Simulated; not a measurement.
# SiC (P6_3mc): N_C, q = −1

One charge state (−1) of a substitutional impurity in SiC (P6_3mc), run in a cell of 108 host atoms with 1 C taken out and 1 N put in.

Calculated with an electronic-structure code; plane-wave PAW DFT, r2SCAN; relaxation and single points of a defect supercell at fixed charge in a uniform background.

## Step 1: The starting structure

The cell holds 108 atoms: 54 Si, 53 C and 1 N. Its edges and angles: a = 9.236 Å, b = 9.236 Å, c = 15.108 Å, α = 90.0°, β = 90.0°, γ = 120.0°. It derives from SiC (space group P6_3mc). Nearest the centre at fractional (0.556, 0.444, 0.542): N59 at 0.00 Å, Si89 at 1.89 Å, Si53 at 1.89 Å, Si101 at 1.89 Å, Si51 at 1.89 Å, C23 at 3.08 Å, C47 at 3.08 Å, C11 at 3.08 Å. The cell carries charge −1.

Known beforehand: the electronic dielectric constant, (7.09, 7.09, 7.35), and the static one, (10.43, 10.43, 10.95), computed on the host (DFPT, PBEsol, on the r2SCAN cell), and a cell off the functional's own equilibrium shifts the ionic part.

The cell's shortest repeat is 9.2 Å.

## Step 2: Geometry, r2SCAN

Each atom starts 0.05 Å or so off its site in a random direction: a symmetric start keeps its symmetry, and would miss off-centre moves and Jahn–Teller distortions. Forces are taken at one point at (¼, ¼, ¼). The cell holds 1 electron more than the neutral one, with a uniform background that keeps it neutral on the whole.

Input file qm1.relax/input.yaml:

```yaml
crystal:
  lattice:
    - [3.07866498, 0.0, 0.0]
    - [-1.53933249, 2.66620208, 0.0]
    - [0.0, 0.0, 15.1078644]
  atoms:
    - { symbol: Si, position: [0.33333333, 0.66666667, 0.8329854] }
    - { symbol: Si, position: [0.66666667, 0.33333333, 0.3329854] }
    - { symbol: Si, position: [0.66666667, 0.33333333, 0.66650102] }
    - { symbol: Si, position: [0.33333333, 0.66666667, 0.16650102] }
    - { symbol: Si, position: [0.0, 0.0, 0.49972248] }
    - { symbol: Si, position: [0.0, 0.0, 0.99972248] }
    - { symbol: C, position: [0.0, 0.0, 0.87436694] }
    - { symbol: C, position: [0.0, 0.0, 0.37436694] }
    - { symbol: C, position: [0.33333333, 0.66666667, 0.70799668] }
    - { symbol: C, position: [0.66666667, 0.33333333, 0.20799668] }
    - { symbol: C, position: [0.66666667, 0.33333333, 0.54152848] }
    - { symbol: C, position: [0.33333333, 0.66666667, 0.04152848] }
  supercell: [3, 3, 1]
  defects: [{ substitution: { at: 58, symbol: "N" } }]
total_charge: -1
basis:
  ecutwfc: 500
  xc_grid: 2
hamiltonian:
  xc: r2scan
  pseudopotentials: { kind: paw, paw: { folder: soft_1 } }
kpoints:
  mp_grid: { grid: [1, 1, 1], shift: [0.25, 0.25, 0.25] }
scf:
  occupations: { method: fixed }
  max_iter: 60
output:
  forces: true
  charged_corrections:
    epsilon: [7.09, 7.09, 7.35]
    static_epsilon: [10.43, 10.43, 10.95]
relax:
  f_tol: 0.02
  max_steps: 80
  random_displacement: { amplitude: 0.05, seed: 4481 }
checkpoint:
  write: "../qm1.relax.run"
  compress: false
  write_wavefunctions: true
  write_every: 100000
```

Command:

```
$ dft run input.yaml --threads 4 --pin off --max-ram 15073MiB --backend cpu --events-out ev --progress --plain --runs-dir out
```

Numbers of over 12 decimals in the logs are rounded to 6 here.

The program printed:

```text
[... repeated set-up lines and file paths are left out, and long positions are rounded to six places ...]
Engine: dft, aarch64-unknown-linux-gnu
Pseudopotentials: kind: paw
Pseudopotential: Si, paw, valence charge 4, recommended cutoff 500 eV (meta_gga), soft_1/Si.paw
Pseudopotential: C, paw, valence charge 4, recommended cutoff 500 eV (meta_gga), soft_1/C.paw
Pseudopotential: N, paw, valence charge 5, recommended cutoff 500 eV (meta_gga), soft_1/N.paw
Functional definition: r2SCAN
  parameter k0 = 0.174
  parameter k1 = 0.065
  parameter a1 = 4.9479
  exchange = r2scan_x(k0 = k0, k1 = k1, a1 = a1)
  correlation = r2scan_c
Crystal: 108 atoms, lattice volume = 1116.095 Å³
Basis set: ecut = 500 eV, 28399 PW (Γ), exchange–correlation on 144×144×240 points (8 copies of the dense FFT grid, shifted against one another)
Bands: 325, of which v1, the nominal top of the filled ones, is band 217 counted from 1 (216 counted from 0)
Symmetry: 1 space group operations
k-points: 1
Non-local potential: Si, projectors of the file, l = 0: 2, l = 1: 2, l = 2: 1
Non-local potential: C, projectors of the file, l = 0: 2, l = 1: 2, l = 2: 1
Non-local potential: N, projectors of the file, l = 0: 2, l = 1: 2, l = 2: 1
PAW form: soft (Blöchl's): semilocal exchange-correlation on the pseudo side does not see the compensation charge
PAW frozen core: Si, regenerated for the run's functional (the file was generated under x = pbe(κ = 0.804, μ = 0.219515), c = pbe(β = 0.066725))
PAW frozen core: C, regenerated for the run's functional (the file was generated under x = pbe(κ = 0.804, μ = 0.219515), c = pbe(β = 0.066725))
PAW frozen core: N, regenerated for the run's functional (the file was generated under x = pbe(κ = 0.804, μ = 0.219515), c = pbe(β = 0.066725))
PAW one-centre angular grid: Si, 302 points (default); XC on 160 Gauss nodes
PAW one-centre angular grid: C, 302 points (default); XC on 219 of its mesh's 2255 points in the sphere
PAW one-centre angular grid: N, 302 points (default); XC on 160 Gauss nodes
Initial density: superposition of atomic densities (chi_scale 0.1, normalization cell, long waves kept (reshape's long-wave potential 0.26 eV rms))
Initial wavefunctions: pseudopotential atomic-orbital guess
Functional: x = r2scan, c = r2scan; τ floored in thin density (d = 2e-4 eV/Å³)
SCF iter   1: F=—  HF=-48311.991599 eV  |F-HF|=—  |Δ(HF+E_count)|=         —  Δρ=1.31e-1  dr2=2.50e2  dr2_τ=2.73e1  ethr=3.10e-3  ⟨swp⟩=5.0  Hψ=1114  notcnv=0  defer=104
preconditioner: auto → Resta (q_TF=auto, 2.331 Å⁻¹)  ε∞=3.9  [insulator: Δε(μ)=0.079 eV  Ē_g=13.685 eV  n_scr=244 (ndim 8)  ℏωp=23.2 eV  f_vac=0.000  ε∞_Penn≈3.9]
SCF iter   2: F=—  HF=-48251.602611 eV  |F-HF|=—  |Δ(HF+E_count)|=    6.04e1  Δρ=4.89e-2  dr2=2.76e1  dr2_τ=2.78e0  ethr=3.10e-3  ⟨swp⟩=4.0  Hψ=677  notcnv=0  defer=104
SCF iter   3: F=—  HF=-48252.783335 eV  |F-HF|=—  |Δ(HF+E_count)|=    1.18e0  Δρ=2.00e-2  dr2=8.94e0  dr2_τ=1.08e-1  ethr=3.10e-3  ⟨swp⟩=3.0  Hψ=558  notcnv=0  defer=104
SCF iter   4: F=—  HF=-48253.241931 eV  |F-HF|=—  |Δ(HF+E_count)|=   4.59e-1  Δρ=9.58e-3  dr2=3.17e0  dr2_τ=3.98e-2  ethr=2.06e-3  ⟨swp⟩=4.0  Hψ=636  notcnv=0  defer=105
SCF iter   5: F=—  HF=-48253.097196 eV  |F-HF|=—  |Δ(HF+E_count)|=   1.45e-1  Δρ=4.09e-3  dr2=1.18e0  dr2_τ=3.07e-3  ethr=7.31e-4  ⟨swp⟩=3.0  Hψ=225  notcnv=0  defer=106
SCF iter   6: F=—  HF=-48253.007826 eV  |F-HF|=—  |Δ(HF+E_count)|=   8.94e-2  Δρ=1.21e-3  dr2=1.44e-1  dr2_τ=2.36e-4  ethr=2.72e-4  ⟨swp⟩=3.0  Hψ=336  notcnv=0  defer=106
SCF iter   7: F=—  HF=-48252.999470 eV  |F-HF|=—  |Δ(HF+E_count)|=   8.36e-3  Δρ=3.48e-4  dr2=5.01e-3  dr2_τ=7.75e-5  ethr=3.31e-5  ⟨swp⟩=3.0  Hψ=299  notcnv=0  defer=106
SCF iter   8: F=—  HF=-48252.999142 eV  |F-HF|=—  |Δ(HF+E_count)|=   3.27e-4  Δρ=1.28e-4  dr2=3.96e-4  dr2_τ=2.24e-5  ethr=1.15e-6  ⟨swp⟩=2.0  Hψ=490  notcnv=0  defer=106
SCF iter   9: F=—  HF=-48252.999096 eV  |F-HF|=—  |Δ(HF+E_count)|=   4.62e-5  Δρ=3.75e-5  dr2=5.38e-5  dr2_τ=1.09e-6  ethr=9.12e-8  ⟨swp⟩=3.0  Hψ=439  notcnv=0  defer=106
SCF iter  10: F=-48252.999088 eV  HF=-48252.999092 eV  |F-HF|=4.57e-6  |Δ(HF+E_count)|=   3.85e-6  Δρ=1.46e-5  dr2=6.26e-6  dr2_τ=2.40e-7  ethr=2.30e-9  ⟨swp⟩=5.0  Hψ=927  notcnv=0
SCF 1 converged in 10 iterations: F = -48252.999088 eV  dr2 = 6.26e-6
  greatest PAW one-centre occupation: 0.809 electrons in one spin orbital (limit 2), on the N atom at site 58 (counted from 0), in its partial waves of l = 0
relax step   1: F+E_penalty+E_count = -48252.99908785 eV  Δ(F+E_penalty+E_count) = +0.000e0 eV  max|allowed force component| = 2.245e0 eV/Å  Δτ_max = 0.0000 Å  (10 SCF iters, dr2 threshold 1.00e-5 eV, accepted)
[... the SCF cycles and remarks between the steps are left out from here to the last step ...]
relax step   2: F+E_penalty+E_count = -48256.06170922 eV  Δ(F+E_penalty+E_count) = -3.063e0 eV  max|allowed force component| = 1.266e0 eV/Å  Δτ_max = 0.0933 Å  (6 SCF iters, dr2 threshold 1.00e-4 eV, accepted)
relax step   3: F+E_penalty+E_count = -48257.07621992 eV  Δ(F+E_penalty+E_count) = -1.015e0 eV  max|allowed force component| = 2.114e-1 eV/Å  Δτ_max = 0.0492 Å  (6 SCF iters, dr2 threshold 1.00e-4 eV, accepted)
relax step   4: F+E_penalty+E_count = -48257.06581987 eV  Δ(F+E_penalty+E_count) = +1.040e-2 eV  max|allowed force component| = 3.878e-1 eV/Å  Δτ_max = 0.0349 Å  (6 SCF iters, dr2 threshold 2.79e-6 eV, rejected (line search))
relax step   5: F+E_penalty+E_count = -48257.09094034 eV  Δ(F+E_penalty+E_count) = -1.472e-2 eV  max|allowed force component| = 2.637e-2 eV/Å  Δτ_max = 0.0170 Å  (7 SCF iters, accepted)
relax step   6: F+E_penalty+E_count = -48257.09194285 eV  Δ(F+E_penalty+E_count) = -1.003e-3 eV  max|allowed force component| = 2.427e-2 eV/Å  Δτ_max = 0.0065 Å  (6 SCF iters, accepted)
SCF iter   1: F=—  HF=-48257.092586 eV  |F-HF|=—  |Δ(HF+E_count)|=         —  Δρ=2.15e-4  dr2=4.81e-4  dr2_τ=5.62e-4  ethr=1.06e-6  ⟨swp⟩=5.0  Hψ=621  notcnv=0  defer=106
SCF iter   2: F=—  HF=-48257.092576 eV  |F-HF|=—  |Δ(HF+E_count)|=   9.83e-6  Δρ=1.25e-4  dr2=1.51e-4  dr2_τ=9.19e-7  ethr=1.11e-7  ⟨swp⟩=2.0  Hψ=503  notcnv=0  defer=106
SCF iter   3: F=—  HF=-48257.092609 eV  |F-HF|=—  |Δ(HF+E_count)|=   3.25e-5  Δρ=2.27e-5  dr2=6.56e-5  dr2_τ=3.52e-7  ethr=3.47e-8  ⟨swp⟩=2.0  Hψ=422  notcnv=0  defer=104
SCF iter   4: F=—  HF=-48257.092095 eV  |F-HF|=—  |Δ(HF+E_count)|=   5.14e-4  Δρ=1.26e-5  dr2=1.21e-6  dr2_τ=3.52e-8  ethr=1.51e-8  ⟨swp⟩=2.0  Hψ=280  notcnv=0  defer=104
SCF iter   5: F=—  HF=-48257.092095 eV  |F-HF|=—  |Δ(HF+E_count)|=   4.61e-7  Δρ=2.95e-6  dr2=1.03e-7  dr2_τ=4.36e-9  ethr=2.80e-10  ⟨swp⟩=2.0  Hψ=384  notcnv=0  defer=104
SCF iter   6: F=-48257.092095 eV  HF=-48257.092095 eV  |F-HF|=7.25e-9  |Δ(HF+E_count)|=   2.35e-8  Δρ=7.31e-7  dr2=1.13e-8  dr2_τ=6.58e-10  ethr=2.30e-11  ⟨swp⟩=4.0  Hψ=926  notcnv=0
SCF 7 converged in 6 iterations: F = -48257.092095 eV  dr2 = 1.13e-8
relax step   7: F+E_penalty+E_count = -48257.09209507 eV  Δ(F+E_penalty+E_count) = -1.522e-4 eV  max|allowed force component| = 7.942e-3 eV/Å  Δτ_max = 0.0025 Å  (6 SCF iters, accepted)
NSCF: frozen V_eff on 1 k-points
the band table was solved once a step of the walk had ended and its energy, with any forces and stress, was formed, with the checks that follow a solve (1730 applications of the Hamiltonian). They found nothing against the state; [...]
iter 1 solved again at ethr=2.59e-12 eV; its pass at ethr=3.10e-3 eV (dr2=1.12e-8 eV) is discarded
SCF iter   1: F=—  HF=-48257.092095 eV  |F-HF|=—  |Δ(HF+E_count)|=         —  Δρ=7.32e-7  dr2=1.13e-8  dr2_τ=6.58e-10  ethr=2.59e-12  ⟨swp⟩=1.0  Hψ=903  notcnv=0
SCF iter   2: F=-48257.092095 eV  HF=-48257.092095 eV  |F-HF|=1.75e-10  |Δ(HF+E_count)|=  8.73e-10  Δρ=3.38e-7  dr2=1.17e-9  dr2_τ=8.90e-11  ethr=2.59e-12  ⟨swp⟩=3.0  Hψ=763  notcnv=0
SCF 8 converged in 2 iterations: F = -48257.092095 eV  dr2 = 1.17e-9
NSCF: frozen V_eff on 1 k-points
the band table was solved once a step of the walk had ended and its energy, with any forces and stress, was formed, with the checks that follow a solve (1060 applications of the Hamiltonian). They found nothing against the state; [...]
SCF converged after 2 iterations
Free energy (F): -48257.092095 eV
Harris-Foulkes:  -48257.092095 eV  (|F-HF|=1.75e-10)
Internal energy: -48257.092095 eV  (E = F + TS)
E sigma→0 (E₀):  -48257.092095 eV
Fermi energy:    12.047310 eV
--- Per-component energies (eV) ---
  E_band       = 1365.500515
  E_kinetic    = 7265.579658
  E_local      = -5235.399735  (includes V_loc(G=0)·N_el)
  E_nonlocal   = 2391.389134
  E_hartree    = 1779.471997
  E_xc         = -5499.531247
  E_vxc        = -6395.949761  (∫ρ·V_xc dr)
  E_paw        = -33502.500698  (= ΣΔE_a)
  E_vpaw       = -517.935352  (= ΣTr[D̂ρ^β])
  E_aug_tail   = 0.000785  (compensation charges beyond the density's cutoff)
  E_vtau       = 298.871873  (kinetic-family band-sum trace: ∫τ·v_τ [+ j·A + Jᵃ·Aᵃ] dr)
  E_ewald      = -15450.632021
  E_core_change = -5.469968  (= ΣΔE_core)
  E_smearing   = -0.000000  (= −TS)
  E_closure    = 0.000000  (closes the sum)
  E_deformation_potential = -18.069897  (in the stress; not in F)
  Σ components = -48257.092095   (vs F -48257.092095, Δ=0.00e0)
--- Forces (eV/Å), atoms counted from 1 ---
  atom   1  Si     0.00106940    -0.00026342    -0.00007348
  atom   2  Si     0.00027847    -0.00299535     0.00048569
  [... 8 atoms left out ...]
  atom  11  C      0.00002630    -0.00228357    -0.00052391
  [... 11 atoms left out ...]
  atom  23  C     -0.00100870    -0.00205256    -0.00122944
  [... 23 atoms left out ...]
  atom  47  C      0.00015699    -0.00076215    -0.00183631
  [... 3 atoms left out ...]
  atom  51  Si     0.00022240    -0.00551280     0.00142155
  [... 1 atom left out ...]
  atom  53  Si     0.00089303     0.00496038    -0.00081844
  [... 5 atoms left out ...]
  atom  59  N     -0.00232857    -0.00340288     0.00231836
  [... 11 atoms left out ...]
  atom  71  C      0.00074260     0.00013019     0.00096019
  [... 17 atoms left out ...]
  atom  89  Si     0.00204895     0.00397977     0.00071555
  [... 11 atoms left out ...]
  atom 101  Si     0.00074497     0.00021255    -0.00851728
  [... 5 atoms left out ...]
  atom 107  C     -0.00098468    -0.00069974     0.00040524
  [... 1 atom left out ...]
  max |Σ_I F_I| component: 6.16e-2 eV/Å
--- Charged-cell corrections in eV (Makov–Payne, q = -1.000 e, ε = [10.430, 10.430, 10.950]) ---
  F (periodic)     = -48257.092095  (uncorrected; the corrections below are reported, never added to it)
  E_corr1          = +0.166523  (monopole, q²α_M/2ε̄L, of the cell on which ε is isotropic)
  F Makov-Payne    = -48256.925572  (F + E_corr1; no measured alignment; for a localised charge, not one spread in a band: unchecked)
  no potential alignment in this run, which stands beside a crystal: run the host's input off dft write-host-input, and read the two finished runs by dft place-levels (neither reads a slab, a wire or a sheet, whose cell leaves a vacuum)
--- Band table (eV) ---
  k-point 0: bands = ["-8.0507", "-6.3728", "-6.1170", "-5.9486", [... 317 left out ...] "18.0619", "18.1030", "18.1296", "18.1676"]
--- Relaxed structure (7 steps of the walk, 6 accepted, 0 SCFs on fresh bases) ---
  F+E_penalty+E_count = -48257.09209507 eV   max|allowed force component| = 7.942e-3 eV/Å
  atoms:
    - { symbol: Si, position: [0.112215, 0.219882, 0.832332] }
    - { symbol: Si, position: [0.220979, 0.112431, 0.332493] }
    [... 8 atoms left out ...]
    - { symbol: C, position: [0.223277, 0.112181, 0.541682] }
    [... 11 atoms left out ...]
    - { symbol: C, position: [0.223178, 0.444782, 0.541733] }
    [... 23 atoms left out ...]
    - { symbol: C, position: [0.554483, 0.111562, 0.541144] }
    [... 3 atoms left out ...]
    - { symbol: Si, position: [0.557119, 0.442403, 0.669252] }
    [... 1 atom left out ...]
    - { symbol: Si, position: [0.329138, 0.332956, 0.498597] }
    [... 5 atoms left out ...]
    - { symbol: N, position: [0.555062, 0.444612, 0.541500] }
    [... 11 atoms left out ...]
    - { symbol: C, position: [0.555075, 0.776546, 0.541750] }
    [... 17 atoms left out ...]
    - { symbol: Si, position: [0.667633, 0.331977, 0.500070] }
    [... 11 atoms left out ...]
    - { symbol: Si, position: [0.667004, 0.670701, 0.498499] }
    [... 5 atoms left out ...]
    - { symbol: C, position: [0.887497, 0.776479, 0.541751] }
    [... 1 atom left out ...]
```

Wall time 4.7 min (4 threads of Arm Neoverse V1, shared host); peak memory 3 GiB.

The steps of the relaxation:

| step | energy less that of the first step (eV) | largest force component (eV/Å) |
| --- | --- | --- |
| 1 | 0.0000 | 2.2453 |
| 2 | -3.0626 | 1.2665 |
| 3 | -4.0771 | 0.2114 |
| 4 | -4.0667 | 0.3878 |
| 5 | -4.0919 | 0.0264 |
| 6 | -4.0929 | 0.0243 |
| 7 | -4.0930 | 0.0079 |

Relaxation step 4 was tried and not accepted.

The atoms that moved most (Å, from the sites as typed, ahead of the random displacement, the mean shift of all atoms taken out):

| atom | dx | dy | dz | length |
| --- | --- | --- | --- | --- |
| Si51 | 0.021 | -0.013 | 0.045 | 0.051 |
| C92 | -0.037 | 0.026 | 0.020 | 0.050 |
| Si101 | -0.018 | 0.035 | -0.015 | 0.043 |
| Si53 | -0.040 | 0.000 | -0.014 | 0.042 |
| Si49 | 0.026 | -0.018 | -0.014 | 0.035 |
| C32 | -0.025 | 0.021 | 0.006 | 0.033 |
| C44 | -0.026 | 0.018 | 0.006 | 0.033 |
| C80 | -0.024 | 0.019 | 0.006 | 0.031 |

The largest force component ends at 0.0079 eV/Å, within the tolerance of 0.02 eV/Å. The energy fell by 4.09 eV, counted from the randomly displaced start.

Neighbours of N59 at the end:

| atom | distance (Å) |
| --- | --- |
| Si89 | 1.907 |
| Si53 | 1.920 |
| Si101 | 1.922 |
| Si51 | 1.930 |
| C57 | 3.043 |
| C92 | 3.053 |
| C71 | 3.066 |
| C23 | 3.066 |
| C11 | 3.067 |
| C107 | 3.068 |
| C95 | 3.071 |
| C47 | 3.073 |
| C45 | 3.075 |
| C93 | 3.076 |
| C56 | 3.083 |
| C104 | 3.089 |

(Continued in part 2 of 2.)

[Logs are printed without paths, hosts, clocks, repeated set-up lines and the standing remarks that a program may print on its own settings, such as how far it seeks lower states.]

[Hosts, paths, dates, database ids (printed as entryN), source tags and the programs' standing remarks are cut or masked in the printed files.]

[A defect's name tells the site on which it was built; relaxed atoms can leave that site.]

[For some hosts the program warned that the k-mesh of the response run may be too coarse for force constants and the static dielectric constant; such warnings are not shown here.]
